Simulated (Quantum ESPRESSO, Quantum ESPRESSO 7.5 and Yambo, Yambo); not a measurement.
**AgBr (Fm-3m): G0W0 with Yambo, start to end**

Aim: the G0W0 gap of AgBr (Fm-3m) on PBE, step by step.

Calculated with Quantum ESPRESSO 7.5 and Yambo 5.3.0; PBE and many-body steps on it, plane waves.

Most raw output is cut from this account.

The database entry behind the starting cell differs from later determinations by our own check (about 0.6 % short of the room-temperature cell), so it need not match the best structure at ambient conditions.

## 1. Set-up

Symmetry: Fm-3m, No. 225, cubic system. Conventional cell: a = 5.740 Å, b = 5.740 Å, c = 5.740 Å, α = 90.00°, β = 90.00°, γ = 90.00°. Ag has 6 Br at 2.87 Å nearest. Br has 6 Ag at 2.87 Å nearest. Farther neighbours and most contacts between anions are not listed.

The cell and positions come from the Crystallography Open Database and are kept as given unless a step says otherwise.

## 2. Ground state

This step: Quantum ESPRESSO 7.5; DFT, PBE, plane waves, norm-conserving pseudopotentials.

The ground-state density comes first.

File pw.in:

```
&control
  calculation = 'scf'
  prefix = 'x'
  outdir = 'o'
  pseudo_dir = 'pseudo'
/
&system
  ibrav = 0
  nat = 2
  ntyp = 2
  ecutwfc = 74.0
  nbnd = 18
  force_symmorphic = .true.
/
&electrons
  conv_thr = 1e-10
  electron_maxstep = 80
  mixing_beta = 0.5
/
ATOMIC_SPECIES
  Ag 107.87 Ag.upf
  Br 79.904 Br.upf
CELL_PARAMETERS angstrom
  -0.0000000000 2.8701500000 2.8701500000
  2.8701500000 0.0000000000 2.8701500000
  2.8701500000 2.8701500000 0.0000000000
ATOMIC_POSITIONS crystal
  Ag 0.0000000000 0.0000000000 0.0000000000
  Br 0.5000000000 0.5000000000 0.5000000000
K_POINTS automatic
  6 6 6 0 0 0
```

Run with:

```bash
> OMP_NUM_THREADS=1 mpirun -n 4 pw.x -nk 4 -in pw.in > pw.out
```

Elapsed: 5.4 s, on 4 MPI ranks of Arm Neoverse V1, shared host; peak memory 0.26 GiB; 21 s of CPU time.

This step gave:

- total energy: -4647.0088 eV
- gap: 0.6722 eV
- k of the valence top: 0, 0, -0.5
- k of the conduction bottom: 0, 0, 0
- least direct gap: 2.604 eV

The gap is indirect, with the least direct gap 1.93 eV higher.

## 3. Bands along the symmetry lines

Levels along a band path, at the cheap level, show where the edges lie and whether the meshes to come will hold them.

File pw.in:

```
&control
  calculation = 'bands'
  prefix = 'x'
  outdir = 'o'
  pseudo_dir = 'pseudo'
/
&system
  ibrav = 0
  nat = 2
  ntyp = 2
  ecutwfc = 74.0
  nbnd = 19
  force_symmorphic = .true.
/
&electrons
  conv_thr = 1e-9
  electron_maxstep = 80
  diago_full_acc = .true.
  diago_thr_init = 5e-6
/
ATOMIC_SPECIES
  Ag 107.87 Ag.upf
  Br 79.904 Br.upf
CELL_PARAMETERS angstrom
  -0.0000000000 2.8701500000 2.8701500000
  2.8701500000 0.0000000000 2.8701500000
  2.8701500000 2.8701500000 0.0000000000
ATOMIC_POSITIONS crystal
  Ag 0.0000000000 0.0000000000 0.0000000000
  Br 0.5000000000 0.5000000000 0.5000000000
K_POINTS crystal
  50
  0.00000000 0.00000000 0.00000000 1
  0.06250000 0.00000000 0.06250000 1
  0.12500000 0.00000000 0.12500000 1
  0.18750000 0.00000000 0.18750000 1
  0.25000000 0.00000000 0.25000000 1
  0.31250000 0.00000000 0.31250000 1
  0.37500000 0.00000000 0.37500000 1
  0.43750000 0.00000000 0.43750000 1
  0.50000000 0.00000000 0.50000000 1
  0.51562500 0.03125000 0.51562500 1
  0.53125000 0.06250000 0.53125000 1
  0.54687500 0.09375000 0.54687500 1
  0.56250000 0.12500000 0.56250000 1
  0.57812500 0.15625000 0.57812500 1
  0.59375000 0.18750000 0.59375000 1
  0.60937500 0.21875000 0.60937500 1
  0.62500000 0.25000000 0.62500000 1
  0.37500000 0.37500000 0.75000000 1
  0.32812500 0.32812500 0.65625000 1
  0.28125000 0.28125000 0.56250000 1
  0.23437500 0.23437500 0.46875000 1
  0.18750000 0.18750000 0.37500000 1
  0.14062500 0.14062500 0.28125000 1
  0.09375000 0.09375000 0.18750000 1
  0.04687500 0.04687500 0.09375000 1
  0.00000000 0.00000000 0.00000000 1
  0.06250000 0.06250000 0.06250000 1
  0.12500000 0.12500000 0.12500000 1
  0.18750000 0.18750000 0.18750000 1
  0.25000000 0.25000000 0.25000000 1
  0.31250000 0.31250000 0.31250000 1
  0.37500000 0.37500000 0.37500000 1
  0.43750000 0.43750000 0.43750000 1
  0.50000000 0.50000000 0.50000000 1
  0.50000000 0.46875000 0.53125000 1
  0.50000000 0.43750000 0.56250000 1
  0.50000000 0.40625000 0.59375000 1
  0.50000000 0.37500000 0.62500000 1
  0.50000000 0.34375000 0.65625000 1
  0.50000000 0.31250000 0.68750000 1
  0.50000000 0.28125000 0.71875000 1
  0.50000000 0.25000000 0.75000000 1
  0.50000000 0.21875000 0.71875000 1
  0.50000000 0.18750000 0.68750000 1
  0.50000000 0.15625000 0.65625000 1
  0.50000000 0.12500000 0.62500000 1
  0.50000000 0.09375000 0.59375000 1
  0.50000000 0.06250000 0.56250000 1
  0.50000000 0.03125000 0.53125000 1
  0.50000000 0.00000000 0.50000000 1
```

The job ended after 5 s (4 MPI ranks; peak memory 0.21 GiB).

Numbers from this step:

```yaml
gap: 0.6721 eV
k_of_the_valence_top: 0.5, 0.5, 0.5
k_of_the_conduction_bottom: 0, 0, 0
least_direct_gap: 2.604 eV
```

The gap is 0.672 eV, as in the run before at this level.

The electronic bands at the labelled points (eV, zero at the top of the highest filled band):

```
    point  band 10  band 11  band 12  band 13  band 14  band 15  band 16  band 17
        Γ    -2.80    -1.93    -1.93    -1.93     0.67     9.93     9.93     9.93
  halfway    -2.72    -1.86    -1.86    -1.64     3.28     6.69     7.83     9.50
        X    -2.64    -2.39    -2.39    -2.28     1.60     7.06     9.07    11.06
  halfway    -2.40    -2.34    -2.13    -1.99     2.02     7.07     8.81    10.41
        U    -2.44    -2.22    -2.02    -1.21     2.97     6.84     8.24     9.19
jump to K    -2.44    -2.22    -2.02    -1.21     2.97     6.84     8.24     9.19
  halfway    -2.56    -2.06    -1.79    -0.21     3.79     6.49     7.48     7.82
        Γ    -2.80    -1.93    -1.93    -1.93     0.67     9.93     9.93     9.93
  halfway    -2.65    -2.31    -0.77    -0.77     2.88     7.17     8.24     8.24
        L    -2.49    -2.15     0.00     0.00     3.74     6.59     6.77     6.77
  halfway    -2.48    -2.20    -1.20    -0.61     4.50     5.25     7.84     7.93
        W    -2.37    -2.29    -2.29    -1.53     3.79     7.15     7.68     7.68
  halfway    -2.39    -2.38    -2.33    -1.77     2.46     7.16     8.58     9.12
        X    -2.64    -2.39    -2.39    -2.28     1.60     7.06     9.07    11.06
```

## 4. Empty states on the mesh, 4×4×4 mesh, 120 bands

The sums over transitions need many empty states on a uniform mesh; this step solves for them.

File pw.in:

```
&control
  calculation = 'nscf'
  prefix = 'x'
  outdir = 'o'
  pseudo_dir = 'pseudo'
/
&system
  ibrav = 0
  nat = 2
  ntyp = 2
  ecutwfc = 74.0
  nbnd = 120
  force_symmorphic = .true.
/
&electrons
  conv_thr = 1e-9
  electron_maxstep = 80
  diago_full_acc = .true.
  diago_thr_init = 5e-6
/
ATOMIC_SPECIES
  Ag 107.87 Ag.upf
  Br 79.904 Br.upf
CELL_PARAMETERS angstrom
  -0.0000000000 2.8701500000 2.8701500000
  2.8701500000 0.0000000000 2.8701500000
  2.8701500000 2.8701500000 0.0000000000
ATOMIC_POSITIONS crystal
  Ag 0.0000000000 0.0000000000 0.0000000000
  Br 0.5000000000 0.5000000000 0.5000000000
K_POINTS automatic
  4 4 4 0 0 0
```

Run time: 7.9 s. Hardware: 4 MPI ranks; peak memory 0.34 GiB.

Numbers from this step:

```yaml
gap: 0.6721 eV
k_of_the_valence_top: 0, 0, -0.5
k_of_the_conduction_bottom: 0, 0, 0
least_direct_gap: 2.604 eV
k_points_computed: 8
lowest_point_of_the_top_converged_band_above_the_valence_top: 90.1795 eV
```

On this mesh the gap is 0.672 eV.

## 5. Conversion and set-up

This step: Yambo 5.3.0; conversion and set-up on PBE, plane waves, norm-conserving pseudopotentials.

The states are converted to the many-body program's format and the q mesh is built.

Run with:

```bash
> (cd o/x.save; p2y > p2y.log; mv SAVE ../..); yambo > setup.log
```

## 6. Screening and self-energy, 4×4×4 mesh, 120 bands, screening to 129.3 eV

G0W0 replaces the xc potential by the self-energy, built once from these orbitals. Only a window of levels is corrected, while the sums run over the empty bands that the input names.

This step: G0W0 on PBE, plane waves, norm-conserving pseudopotentials.

File gw1.in:

```
HF_and_locXC
gw0
dyson
ppa
em1d
rim_cut
RandQpts= 1000000
RandGvec= 1 RL
EXXRLvcs= 74 Ry
VXCRLvcs= 296 Ry
Chimod= "HARTREE"
% BndsRnXp
 1 | 120 |
%
NGsBlkXp= 9.5 Ry
% LongDrXp
 1 | 1 | 1 |
%
% GbndRnge
 1 | 120 |
%
DysSolver= "n"
ExtendOut
PPAPntXp= 27.21138 eV
% QPkrange
 1 | 8 | 6 | 18 |
%
```

Run with:

```bash
> OMP_NUM_THREADS=1 mpirun -n 4 yambo -F gw1.in -J gw1 -C gw1 > gw1.log
```

This step gave:

```
G0W0 gap on the mesh                         : 1.616 eV
starting gap on the mesh                     : 0.6721 eV
k of the valence top                         : 0, 0, -0.5
k of the conduction bottom                   : 0, 0, 0
least direct G0W0 gap on the computed points : 3.744 eV
Z at the valence top                         : 0.8002
Z at the conduction bottom                   : 0.8274
```

The gap on the mesh goes from 0.67 eV to 1.62 eV, a correction of +0.94 eV.

Limits: finite bands, cutoff and mesh; d shell near the gap, gap tends to lie low; no spin-orbit coupling; coarse k mesh. v1 is the top filled band, c1 the lowest empty one. The levels before and after the correction (eV, zero at the valence-band top of each column):

```
           conduction bottom  valence top
Kohn-Sham               0.67         0.00
     G0W0               1.62         0.00
```

```
                      level  energy (eV)
Kohn-Sham           Γ v3-v1       -1.932
Kohn-Sham              Γ c1        0.672
Kohn-Sham           Γ c2-c3        9.927
Kohn-Sham     (0 0 -0.5) v3       -2.148
Kohn-Sham  (0 0 -0.5) v2-v1        0.000
Kohn-Sham     (0 0 -0.5) c1        3.739
Kohn-Sham     (0 0 -0.5) c2        6.595
Kohn-Sham     (0 0 -0.5) c3        6.774
     G0W0           Γ v3-v1       -2.128
     G0W0              Γ c1        1.616
     G0W0           Γ c2-c3       11.041
     G0W0     (0 0 -0.5) v3       -2.373
     G0W0  (0 0 -0.5) v2-v1        0.000
     G0W0     (0 0 -0.5) c1        4.516
     G0W0     (0 0 -0.5) c2        8.037
     G0W0     (0 0 -0.5) c3        7.768
```

## 7. Where the time went

Times are wall times on the hardware named with each run, good to a factor of about two.

```
                          step   time  memory (GiB)
                  ground state  5.4 s          0.26
bands along the symmetry lines    5 s          0.21
      empty states on the mesh  7.9 s          0.34
```

## 8. Results

```yaml
pbe_gap: 0.67 eV, indirect
g0w0_gap_on_the_mesh: 1.62 eV
gw_settings: 4×4×4 mesh, 120 bands, screening to 129.3 eV, Godby-Needs plasmon pole
known_limits: not at the basis limit; d shell near the gap, gap tends to lie low; no spin-orbit coupling; coarse k mesh
```

In words: G0W0 moves the gap on the mesh from 0.67 eV to 1.62 eV (+0.94 eV), with Z of 0.80 and 0.83 at the edges. The dearest step here is «screening and self-energy». Bands and cutoff are finite, so the gap is not at the basis limit. The miss can reach some tenths of an eV and take either sign; the mesh is an error of its own. The 4×4×4 mesh is coarse for this cell, which bears on the long-range parts of exchange and screening. A d shell, filled or nearly so, lies near the gap. One-shot GW converges very slowly in bands there, not always from below, and on a semilocal start the gap tends to come out low; starts rich in exact exchange can overshoot instead. The many-body steps are scalar-relativistic: spin-orbit coupling is not in them.

[Paths, hosts, dates, memory and timing lines, banners, echoed tables and standing remarks are left out of the program output.]

[Logs are printed without paths, hosts, clocks, repeated set-up lines and the standing remarks that a program may print on its own settings, such as how far it seeks lower states.]

[Runs of the session that timed out or met a known fault of the program may be left out.]

[Hosts, paths, dates, database ids (printed as entryN), source tags and the programs' standing remarks are cut or masked in the printed files.]
